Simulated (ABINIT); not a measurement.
# LiHF2 (R-3m): G0W0 in ABINIT against the wavefunction cutoff in GW, part 2 of 2

How does the gap of LiHF2 (R-3m) converge in the wavefunction cutoff in GW?

ABINIT 10.8.3; LDA and many-body steps on it, plane waves. Known limits of the many-body steps: not at the basis limit.

So far. Step 2 (Screening, 4×4×4 mesh, 22 bands, screening to 106.1 eV): Local fields lower ε∞ by 3 %. Step 5 (18 Ha): The gap on the mesh goes from 8.10 eV to 13.09 eV, a correction of +4.98 eV.

## Step 6: Screening, 4×4×4 mesh, 22 bands, screening to 106.1 eV

This step: RPA screening on LDA, plane waves, norm-conserving pseudopotentials.

Input file run.abi:

```
acell 3*1.0 Angstrom
rprim 
  1.466983587415 0.846963369091 4.366688724100
  -1.466983587415 0.846963369091 4.366688724100
  0.000000000000 -1.693926738182 4.366688724100
ntypat 3
znucl 3 1 9
natom 4
typat 1 2 3 3
xred 
  0.000000000000 0.000000000000 0.000000000000
  0.500000000000 0.500000000000 0.500000000000
  0.413301880000 0.413301880000 0.413301880000
  0.586698120000 0.586698120000 0.586698120000
pp_dirpath "pseudos"
pseudos "Li.upf, H.upf, F.upf"
ecut 36
ngkpt 4 4 4
nshiftk 1
shiftk 0 0 0
kptopt 1
chksymbreak 0
istwfk *1
occopt 1
irdwfk 1
optdriver 3
nband 22
ecuteps 3.9
inclvkb 2
awtr 1
symchi 1
ecutwfn 27
indata_prefix "in"
outdata_prefix "out"
tmpdata_prefix "tmp"
```

On the command line:

```bash
> OMP_NUM_THREADS=1 mpirun -n 4 abinit run.abi > log
```

Output:

```text
.Version 10.8.3 of ABINIT. v10.8.2 released Aug 2026.

 Symmetries : space group R-3 m (#166); Bravais hR (rhombohedral)
[... echo of the input left out ...]
== DATASET  1 ==================================================================
-   mpi_nproc: 4, omp_nthreads: 1 (-1 if OMP is not activated)

--- !DatasetInfo
iteration_state: {dtset: 1, }
dimensions: {natom: 4, nkpt: 13, mband: 22, nsppol: 1, nspinor: 1, nspden: 1, mpw: 1514, }
cutoff_energies: {ecut:  27.0, pawecutdg:  -1.0, }
[...]
--------------------------------------------------------------------------------
[... chi0 elements left out ...]
 For q-point:  0.000010 0.000020 0.000030
  dielectric constant =   1.8637
  dielectric constant without local fields =   1.9218

  Average fulfillment of the sum rule on Im[epsilon] for q-point    1 :     22.62  [%]
[... wings left out ...]
  q-point number  2        q = ( 0.250000, 0.000000, 0.000000) [r.l.u.]
--------------------------------------------------------------------------------
[... chi0 elements left out ...]
  Average fulfillment of the sum rule on Im[epsilon] for q-point    2 :     32.06  [%]

 [... 11 further q-points ...]
```

The job ended after 6.8 s (4 MPI ranks of Arm Neoverse V2, shared host; peak memory 0.56 GiB).

Numbers from this step:

| Property | Result |
| --- | --- |
| ε∞ with local fields, on this mesh, along the program's q direction | 1.864 |
| the same without local fields | 1.922 |
| plasma frequency | 27.61 eV |
| plane waves in the screening matrix | 85 |

## Step 7: 27 Ha

This step: G0W0 on LDA, plane waves, norm-conserving pseudopotentials.

run.abi: that of step 6 with these lines changed.

```diff
@@ -25,8 +25,17 @@
 irdwfk 1
-optdriver 3
+optdriver 4
 nband 22
+gwcalctyp 0
+ecutsigx 27
+symsigma 1
+nkptgw 2
+kptgw 
+  0.5000000000 0.5000000000 0.5000000000
+  0.0000000000 0.0000000000 0.0000000000
+bdgw 
+  8 11
+  8 11
 ecuteps 3.9
-inclvkb 2
-awtr 1
-symchi 1
+irdscr 1
+ppmodel 1
 ecutwfn 27
```

Output:

```text
.Version 10.8.3 of ABINIT. v10.8.2 released Aug 2026.

 Symmetries : space group R-3 m (#166); Bravais hR (rhombohedral)
[... echo of the input left out ...]
== DATASET  1 ==================================================================
-   mpi_nproc: 4, omp_nthreads: 1 (-1 if OMP is not activated)

--- !DatasetInfo
iteration_state: {dtset: 1, }
dimensions: {natom: 4, nkpt: 13, mband: 22, nsppol: 1, nspinor: 1, nspden: 1, mpw: 1514, }
cutoff_energies: {ecut:  27.0, pawecutdg:  -1.0, }
[...]
Band     E0 <VxcDFT>   SigX SigC(E0)      Z dSigC/dE  Sig(E)    E-E0       E
[...]
10   5.338 -11.075  -6.063  -2.231   0.901  -0.110  -8.569   2.506   7.844
       11  10.038  -9.598  -3.789  -2.457   0.904  -0.106  -6.568   3.029  13.068

== END DATASET(S) ==============================================================
================================================================================

 -outvars: echo values of variables after computation  --------
           etotal      0.0000000000E+00
            nband          22
             nkpt          13
          spgroup         166
 [... the other variables as echoed above ...]

 Calculation completed.
```

Run time: 2.5 s. Hardware: 4 MPI ranks; peak memory 0.17 GiB.

This step gave:

```
G0W0 gap on the points computed              : 13.19 eV
starting gap on the mesh                     : 8.102 eV
k of the valence top                         : 0.5, 0.5, 0.5
k of the conduction bottom                   : 0, 0, 0
least direct G0W0 gap on the computed points : 13.43 eV
```

Against the run before, the gap moves by +0.103 eV.

## Step 8: Screening, 4×4×4 mesh, 22 bands, screening to 106.1 eV

This step: RPA screening on LDA, plane waves, norm-conserving pseudopotentials.

run.abi: that of step 7 with these lines changed.

```diff
@@ -25,18 +25,8 @@
 irdwfk 1
-optdriver 4
+optdriver 3
 nband 22
-gwcalctyp 0
-ecutsigx 27
-symsigma 1
-nkptgw 2
-kptgw 
-  0.5000000000 0.5000000000 0.5000000000
-  0.0000000000 0.0000000000 0.0000000000
-bdgw 
-  8 11
-  8 11
 ecuteps 3.9
-irdscr 1
-ppmodel 1
-ecutwfn 27
+inclvkb 2
+awtr 1
+symchi 1
 indata_prefix "in"
```

Output:

```text
.Version 10.8.3 of ABINIT. v10.8.2 released Aug 2026.

 Symmetries : space group R-3 m (#166); Bravais hR (rhombohedral)
[... echo of the input left out ...]
== DATASET  1 ==================================================================
-   mpi_nproc: 4, omp_nthreads: 1 (-1 if OMP is not activated)

--- !DatasetInfo
iteration_state: {dtset: 1, }
dimensions: {natom: 4, nkpt: 13, mband: 22, nsppol: 1, nspinor: 1, nspden: 1, mpw: 2290, }
cutoff_energies: {ecut:  36.0, pawecutdg:  -1.0, }
[...]
--------------------------------------------------------------------------------
[... chi0 elements left out ...]
 For q-point:  0.000010 0.000020 0.000030
  dielectric constant =   1.8616
  dielectric constant without local fields =   1.9196

  Average fulfillment of the sum rule on Im[epsilon] for q-point    1 :     22.63  [%]
[... wings left out ...]
  q-point number  2        q = ( 0.250000, 0.000000, 0.000000) [r.l.u.]
--------------------------------------------------------------------------------
[... chi0 elements left out ...]
  Average fulfillment of the sum rule on Im[epsilon] for q-point    2 :     32.07  [%]

 [... 11 further q-points ...]
```

Elapsed: 7 s, on 4 MPI ranks; peak memory 0.65 GiB.

This step gave:

- ε∞ with local fields, on this mesh, along the program's q direction: 1.862
- the same without local fields: 1.920
- plasma frequency: 27.61 eV
- plane waves in the screening matrix: 85

## Step 9: 36 Ha

This step: G0W0 on LDA, plane waves, norm-conserving pseudopotentials.

run.abi: that of step 8 with these lines changed.

```diff
@@ -25,8 +25,17 @@
 irdwfk 1
-optdriver 3
+optdriver 4
 nband 22
+gwcalctyp 0
+ecutsigx 36
+symsigma 1
+nkptgw 2
+kptgw 
+  0.5000000000 0.5000000000 0.5000000000
+  0.0000000000 0.0000000000 0.0000000000
+bdgw 
+  8 11
+  8 11
 ecuteps 3.9
-inclvkb 2
-awtr 1
-symchi 1
+irdscr 1
+ppmodel 1
 indata_prefix "in"
```

Output:

```text
.Version 10.8.3 of ABINIT. v10.8.2 released Aug 2026.

 Symmetries : space group R-3 m (#166); Bravais hR (rhombohedral)
[... echo of the input left out ...]
== DATASET  1 ==================================================================
-   mpi_nproc: 4, omp_nthreads: 1 (-1 if OMP is not activated)

--- !DatasetInfo
iteration_state: {dtset: 1, }
dimensions: {natom: 4, nkpt: 13, mband: 22, nsppol: 1, nspinor: 1, nspden: 1, mpw: 2290, }
cutoff_energies: {ecut:  36.0, pawecutdg:  -1.0, }
[...]
Band     E0 <VxcDFT>   SigX SigC(E0)      Z dSigC/dE  Sig(E)    E-E0       E
[...]
10   5.338 -11.080  -6.071  -2.230   0.901  -0.110  -8.576   2.504   7.843
       11  10.038  -9.600  -3.792  -2.456   0.904  -0.106  -6.570   3.030  13.068

== END DATASET(S) ==============================================================
================================================================================

 -outvars: echo values of variables after computation  --------
           etotal      0.0000000000E+00
            nband          22
             nkpt          13
          spgroup         166
 [... the other variables as echoed above ...]

 Calculation completed.
```

Run time: 2.7 s. Hardware: 4 MPI ranks; peak memory 0.2 GiB; 10 s of CPU time.

This step gave:

* G0W0 gap on the points computed: 13.22 eV
* starting gap on the mesh: 8.102 eV
* k of the valence top: 0.5, 0.5, 0.5
* k of the conduction bottom: 0, 0, 0
* least direct G0W0 gap on the computed points: 13.46 eV

Against the run before, the gap moves by +0.032 eV.

## Step 10: Side by side

Times are wall times on 4 MPI ranks of Arm Neoverse V2, shared host, good to a factor of about two. A run's time includes the screening step that it read.

| run | mesh | bands | screening cutoff (eV) | DFT gap (eV) | gap on the mesh (eV) | direct (eV) | ε∞ used | time |
| --- | --- | --- | --- | --- | --- | --- | --- | --- |
| 10.8 Ha | 4×4×4 | 22 | 106.1 | 8.102 | 12.823 | 13.044 | 1.95 | 6.6 s |
| 18 Ha | 4×4×4 | 22 | 106.1 | 8.102 | 13.085 | 13.326 | 1.88 | 6.2 s |
| 27 Ha | 4×4×4 | 22 | 106.1 | 8.102 | 13.188 | 13.430 | 1.86 | 9.3 s |
| 36 Ha | 4×4×4 | 22 | 106.1 | 8.102 | 13.220 | 13.461 | 1.86 | 9.7 s |

## Step 11: Outcome

```yaml
10p8_ha: 12.823 eV
18_ha: 13.085 eV
27_ha: 13.188 eV
36_ha: 13.220 eV
known_limits: not at the basis limit
```

In words: The setting moved: wavefunction cutoff in GW. From 10.8 Ha to 36 Ha the gap moves by +0.40 eV. The last step still moves it by +0.032 eV. Bands and screening cutoff are coupled, so a series along one setting does not show full convergence. The exchange cutoff follows the wavefunction cutoff here. Bands and cutoff are finite, so the gap is not at the basis limit. The miss can reach some tenths of an eV and take either sign; the mesh is an error of its own. In the G0W0 runs levels were corrected at 2 k points alone, so a gap called «on the mesh» is the least over those, and an edge elsewhere would be missed.

[Paths, hosts, dates, memory and timing lines, banners, echoed tables and standing remarks are left out of the program output.]

[Logs are printed without paths, hosts, clocks, repeated set-up lines and the standing remarks that a program may print on its own settings, such as how far it seeks lower states.]

[Runs of the session that timed out or met a known fault of the program may be left out.]

[Hosts, paths, dates, database ids (printed as entryN), source tags and the programs' standing remarks are cut or masked in the printed files.]

[G0W0 gaps are taken among the corrected bands and points alone; a level outside them can change the order at an edge.]

[Where the unnamed code stands beside ABINIT at settings called matched, ABINIT's density can come from a denser mesh and the files from another edition; pairs whose starting gaps differed by over 0.03 eV were left out, so agreement reads better than it is.]
